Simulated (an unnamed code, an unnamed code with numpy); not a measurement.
# ZnO (zincite): band edges against volume, part 2 of 2

How do the gap and the masses of ZnO (zincite) follow its volume? The cell was relaxed beforehand at this level; its volume lies 0.8 % under that of the starting entry.

unnamed code; DFT r2SCAN, scalar-relativistic, plane waves, PAW; PAW set soft_1.

So far, gap on the ground-state mesh (eV): step 2 (tight relaxation) 1.23; step 8 (band edges, V/V0 = 1.02) 1.21; step 10 (band edges, V/V0 = 0.96) 1.29; step 12 (band edges, V/V0 = 1.04) 1.18; step 14 (band edges, V/V0 = 0.94) 1.32.

### 15. Cell, V/V0 = 1.06

The cell differs from the one that the last finished run ended in (a 3.170 → 3.299 Å, b 3.170 → 3.299 Å, c 5.101 → 5.313 Å).

Input file input.yaml:

```yaml
crystal:
  lattice:
    - [3.2986608482, 0.0, 0.0]
    - [-1.6493304241, 2.856724093, 0.0]
    - [0.0, 0.0, 5.3129990561]
  atoms:
    - { symbol: Zn, position: [0.3333333333, 0.6666666667, 0.4996591124] }
    - { symbol: Zn, position: [0.6666666667, 0.3333333333, -0.0003408876] }
    - { symbol: O, position: [0.6666666667, 0.3333333333, 0.3793508876] }
    - { symbol: O, position: [0.3333333333, 0.6666666667, 0.8793508876] }
kpoints:
  mp_grid: { grid: [9, 9, 4] }
hamiltonian:
  xc: r2scan
  pseudopotentials: { kind: paw, paw: { folder: soft_1 } }
scf:
  occupations: { method: gaussian, width: 0.02 }
output:
  forces: true
  stress: true
  eigenvalues: true
basis:
  ecutwfc: 600.0
relax:
  adjacent_minimum: "off"
  f_tol: 0.001
  max_steps: 60
  cell: { stress_tol: 0.02, fix: [volume] }
```

Command:

```sh
$ dft run input.yaml --threads 4 --pin off --max-ram 9216MiB --backend cpu --events-out ev --progress --plain --runs-dir out
```

The job ended after 25 s (4 threads of Intel Xeon at 2.50GHz (Skylake/Cascade Lake), shared host; peak memory 0.51 GiB).

The pressure is -7.66 GPa.

### 16. Band edges, V/V0 = 1.06

Input file input.yaml:

```yaml
crystal:
  lattice:
    - [3.297788644, 0.0, 0.0]
    - [-1.648894322, 2.855968742, 0.0]
    - [0.0, 0.0, 5.3158098081]
  atoms:
    - { symbol: Zn, position: [0.3333333333, 0.6666666667, 0.4997306796] }
    - { symbol: Zn, position: [0.6666666667, 0.3333333333, -0.0002693204] }
    - { symbol: O, position: [0.6666666667, 0.3333333333, 0.3792793204] }
    - { symbol: O, position: [0.3333333333, 0.6666666667, 0.8792793204] }
kpoints:
  mp_grid: { grid: [9, 9, 4] }
hamiltonian:
  xc: r2scan
  pseudopotentials: { kind: paw, paw: { folder: soft_1 } }
scf:
  occupations: { method: gaussian, width: 0.01 }
  n_extra_bands: 10
output:
  eigenvalues: true
  eigenstates:
    kpoints:
      - [0.0, 0.0, 0.0]
      - [0.004198875, -0.002099437, 0.0]
      - [0.0, 0.003636332, 0.0]
      - [0.0, 0.0, 0.006768299]
      - [0.002969053, 0.001086749, 0.0]
      - [0.002969053, -0.004055802, 0.0]
      - [0.002969053, -0.001484526, 0.00478591]
      - [0.002969053, -0.001484526, -0.00478591]
      [... 98 more points cut here ...]
basis:
  ecutwfc: 600.0
checkpoint:
  read: start.run
  write: ck
  compress: false
  write_wavefunctions: false
  write_every: 100000
```

It took 16 s on 4 threads; peak memory 0.52 GiB; 59 s of CPU time.

Principal masses from central differences at 0.008 and 0.03 1/Å; none where several bands meet, where no mass tensor could be fitted or where the gap at the point is too small for a parabola. Band extrema:

```tsv
band	point	k1	k2	k3	valleys in the zone	degeneracy	E - E_VBM (eV)	direct gap there (eV)	m1 (m_e)	m2 (m_e)	m3 (m_e)	DOS mass of one valley (m_e)	conductivity mass (m_e)	non-parabolicity (1/eV)
conduction	Γ	0	0	0	1	1	1.146	1.146	0.176	0.178	0.178	0.177	0.177	-
valence	Γ	0	0	0	1	2	0	1.146	-	-	-	-	-	-
```

The gap is 1.146 eV, -88 meV against the first member of the series.

### 17. Cell, V/V0 = 0.91

The cell differs from the one that the last finished run ended in (a 3.298 → 3.135 Å, b 3.298 → 3.135 Å, c 5.316 → 5.050 Å).

Input file input.yaml:

```yaml
crystal:
  lattice:
    - [3.1350863577, 0.0, 0.0]
    - [-1.5675431788, 2.7150644288, 0.0]
    - [0.0, 0.0, 5.0495372593]
  atoms:
    - { symbol: Zn, position: [0.3333333333, 0.6666666667, 0.4996591124] }
    - { symbol: Zn, position: [0.6666666667, 0.3333333333, -0.0003408876] }
    - { symbol: O, position: [0.6666666667, 0.3333333333, 0.3793508876] }
    - { symbol: O, position: [0.3333333333, 0.6666666667, 0.8793508876] }
kpoints:
  mp_grid: { grid: [9, 9, 4] }
hamiltonian:
  xc: r2scan
  pseudopotentials: { kind: paw, paw: { folder: soft_1 } }
scf:
  occupations: { method: gaussian, width: 0.02 }
output:
  forces: true
  stress: true
  eigenvalues: true
basis:
  ecutwfc: 600.0
relax:
  adjacent_minimum: "off"
  f_tol: 0.001
  max_steps: 60
  cell: { stress_tol: 0.02, fix: [volume] }
```

Run time: 36 s. Hardware: 4 threads; peak memory 0.57 GiB.

The pressure is 17.36 GPa.

### 18. Band edges, V/V0 = 0.91

Input file input.yaml:

```yaml
crystal:
  lattice:
    - [3.1368935268, 0.0, 0.0]
    - [-1.5684467634, 2.7166294832, 0.0]
    - [0.0, 0.0, 5.0437208432]
  atoms:
    - { symbol: Zn, position: [0.3333333333, 0.6666666667, 0.4994354875] }
    - { symbol: Zn, position: [0.6666666667, 0.3333333333, -0.0005645125] }
    - { symbol: O, position: [0.6666666667, 0.3333333333, 0.3795745125] }
    - { symbol: O, position: [0.3333333333, 0.6666666667, 0.8795745125] }
kpoints:
  mp_grid: { grid: [9, 9, 4] }
hamiltonian:
  xc: r2scan
  pseudopotentials: { kind: paw, paw: { folder: soft_1 } }
scf:
  occupations: { method: gaussian, width: 0.01 }
  n_extra_bands: 10
output:
  eigenvalues: true
  eigenstates:
    kpoints:
      - [0.0, 0.0, 0.0]
      - [0.003994017, -0.001997008, 0.0]
      - [0.0, 0.00345892, 0.0]
      - [0.0, 0.0, 0.006421865]
      - [0.002824196, 0.001033728, 0.0]
      - [0.002824196, -0.003857924, 0.0]
      - [0.002824196, -0.001412098, 0.004540944]
      - [0.002824196, -0.001412098, -0.004540944]
      [... 98 more points cut here ...]
basis:
  ecutwfc: 600.0
checkpoint:
  read: start.run
  write: ck
  compress: false
  write_wavefunctions: false
  write_every: 100000
```

The job ended after 17 s (4 threads; peak memory 0.54 GiB; 62 s of CPU time).

Principal masses from central differences at 0.008 and 0.03 1/Å; none where several bands meet, where no mass tensor could be fitted or where the gap at the point is too small for a parabola. Band extrema:

```tsv
band	point	k1	k2	k3	valleys in the zone	degeneracy	E - E_VBM (eV)	direct gap there (eV)	m1 (m_e)	m2 (m_e)	m3 (m_e)	DOS mass of one valley (m_e)	conductivity mass (m_e)	non-parabolicity (1/eV)
conduction	Γ	0	0	0	1	1	1.369	1.369	0.209	0.21	0.21	0.21	0.21	-
valence	Γ	0	0	0	1	2	0	1.369	-	-	-	-	-	-
```

The gap is 1.369 eV, +134 meV against the first member of the series.

### 19. Cell, V/V0 = 0.88

The cell differs from the one that the last finished run ended in (a 3.137 → 3.100 Å, b 3.137 → 3.100 Å, c 5.044 → 4.993 Å).

Input file input.yaml:

```yaml
crystal:
  lattice:
    - [3.1002491813, 0.0, 0.0]
    - [-1.5501245907, 2.6848945491, 0.0]
    - [0.0, 0.0, 4.9934266455]
  atoms:
    - { symbol: Zn, position: [0.3333333333, 0.6666666667, 0.4996591124] }
    - { symbol: Zn, position: [0.6666666667, 0.3333333333, -0.0003408876] }
    - { symbol: O, position: [0.6666666667, 0.3333333333, 0.3793508876] }
    - { symbol: O, position: [0.3333333333, 0.6666666667, 0.8793508876] }
kpoints:
  mp_grid: { grid: [9, 9, 4] }
hamiltonian:
  xc: r2scan
  pseudopotentials: { kind: paw, paw: { folder: soft_1 } }
scf:
  occupations: { method: gaussian, width: 0.02 }
output:
  forces: true
  stress: true
  eigenvalues: true
basis:
  ecutwfc: 600.0
relax:
  adjacent_minimum: "off"
  f_tol: 0.001
  max_steps: 60
  cell: { stress_tol: 0.02, fix: [volume] }
```

Wall time 36 s (4 threads); peak memory 0.54 GiB; 2 min of CPU time.

The pressure is 25.34 GPa.

### 20. Band edges, V/V0 = 0.88

Input file input.yaml:

```yaml
crystal:
  lattice:
    - [3.1034780232, 0.0, 0.0]
    - [-1.5517390116, 2.6876908081, 0.0]
    - [0.0, 0.0, 4.983041782]
  atoms:
    - { symbol: Zn, position: [0.3333333333, 0.6666666667, 0.4992182859] }
    - { symbol: Zn, position: [0.6666666667, 0.3333333333, -0.0007817141] }
    - { symbol: O, position: [0.6666666667, 0.3333333333, 0.3797917141] }
    - { symbol: O, position: [0.3333333333, 0.6666666667, 0.8797917141] }
kpoints:
  mp_grid: { grid: [9, 9, 4] }
hamiltonian:
  xc: r2scan
  pseudopotentials: { kind: paw, paw: { folder: soft_1 } }
scf:
  occupations: { method: gaussian, width: 0.01 }
  n_extra_bands: 10
output:
  eigenvalues: true
  eigenstates:
    kpoints:
      - [0.0, 0.0, 0.0]
      - [0.003951471, -0.001975735, 0.0]
      - [0.0, 0.003422074, 0.0]
      - [0.0, 0.0, 0.006344606]
      - [0.002794112, 0.001022716, 0.0]
      - [0.002794112, -0.003816828, 0.0]
      - [0.002794112, -0.001397056, 0.004486314]
      - [0.002794112, -0.001397056, -0.004486314]
      [... 98 more points cut here ...]
basis:
  ecutwfc: 600.0
checkpoint:
  read: start.run
  write: ck
  compress: false
  write_wavefunctions: false
  write_every: 100000
```

The job ended after 15 s (4 threads; peak memory 0.52 GiB).

Principal masses from central differences at 0.008 and 0.03 1/Å; none where several bands meet, where no mass tensor could be fitted or where the gap at the point is too small for a parabola. Band extrema:

```tsv
band	point	k1	k2	k3	valleys in the zone	degeneracy	E - E_VBM (eV)	direct gap there (eV)	m1 (m_e)	m2 (m_e)	m3 (m_e)	DOS mass of one valley (m_e)	conductivity mass (m_e)	non-parabolicity (1/eV)
conduction	Γ	0	0	0	1	1	1.415	1.415	0.216	0.216	0.217	0.216	0.216	-
valence	Γ	0	0	0	1	2	0	1.415	-	-	-	-	-	-
```

The gap is 1.415 eV, +181 meV against the first member of the series.

### 21. The series

This step: DFT r2SCAN, scalar-relativistic, plane waves, PAW; PAW set soft_1 (unnamed code with numpy post-processing).

Volume imposed, shape and ions relaxed. Series, by row:

```tsv
V/V0	strain of the first free axis	strain of the second free axis	pressure (GPa)	volume (Å³/atom)	gap (eV)	VBM	CBM	electron conductivity mass (m_e)	hole conductivity mass (m_e)	next valence level below the top (eV)
0.88	-	-	25.34	10.39	1.415	Γ	Γ	0.216	1.72	-
0.91	-	-	17.36	10.74	1.369	Γ	Γ	0.21	1.78	-
0.94	-	-	10.6	11.1	1.324	Γ	Γ	0.202	1.83	-
0.96	-	-	6.68	11.34	1.294	Γ	Γ	0.198	1.87	0.1126
0.98	-	-	3.16	11.57	1.264	Γ	Γ	0.193	1.91	0.1046
1	-	-	0	11.81	1.235	Γ	Γ	0.188	1.96	0.0969
1.02	-	-	-2.83	12.04	1.205	Γ	Γ	0.185	2	0.0898
1.04	-	-	-5.38	12.28	1.176	Γ	Γ	0.181	2.06	0.0836
1.06	-	-	-7.66	12.52	1.146	Γ	Γ	0.177	2.11	0.0774
```

### 22. Summary of results

| Property | Result |
| --- | --- |
| V/V0 = 0.88 | gap 1.415 eV, electron conductivity mass 0.216 mₑ, pressure 25.3 GPa |
| V/V0 = 0.91 | gap 1.369 eV, electron conductivity mass 0.21 mₑ, pressure 17.4 GPa |
| V/V0 = 0.94 | gap 1.324 eV, electron conductivity mass 0.202 mₑ, pressure 10.6 GPa |
| V/V0 = 0.96 | gap 1.294 eV, electron conductivity mass 0.198 mₑ, pressure 6.7 GPa |
| V/V0 = 0.98 | gap 1.264 eV, electron conductivity mass 0.193 mₑ, pressure 3.2 GPa |
| V/V0 = 1 | gap 1.235 eV, electron conductivity mass 0.188 mₑ, pressure 0.0 GPa |
| V/V0 = 1.02 | gap 1.205 eV, electron conductivity mass 0.185 mₑ, pressure -2.8 GPa |
| V/V0 = 1.04 | gap 1.176 eV, electron conductivity mass 0.181 mₑ, pressure -5.4 GPa |
| V/V0 = 1.06 | gap 1.146 eV, electron conductivity mass 0.177 mₑ, pressure -7.7 GPa |

What this shows: A parabola through the 5 volumes nearest rest with the conduction minimum at Γ gives dE_g/dlnV = -1.48 eV at V/V0 = 1, and the pressures give a bulk modulus of 150 GPa there, so the gap moves by 10 meV/GPa. The structure type is kept, and no dislocations or phase changes relieve the strain. Masses in the series are curvatures where the edge is a single band and thermal averages where it is degenerate or crowded, so they are not all alike in kind. Semilocal functionals usually give gaps that are too small, and light masses that are too light along with them. The PAW files were made for PBE, whichever functional acts on the valence electrons.

[Launcher and loader lines and one remark on files are left out of these logs.]

[Logs are printed without paths, hosts, clocks, repeated set-up lines and the standing remarks that a program may print on its own settings, such as how far it seeks lower states.]

[Hosts, paths, dates, database ids (printed as entryN), source tags and the programs' standing remarks are cut or masked in the printed files.]
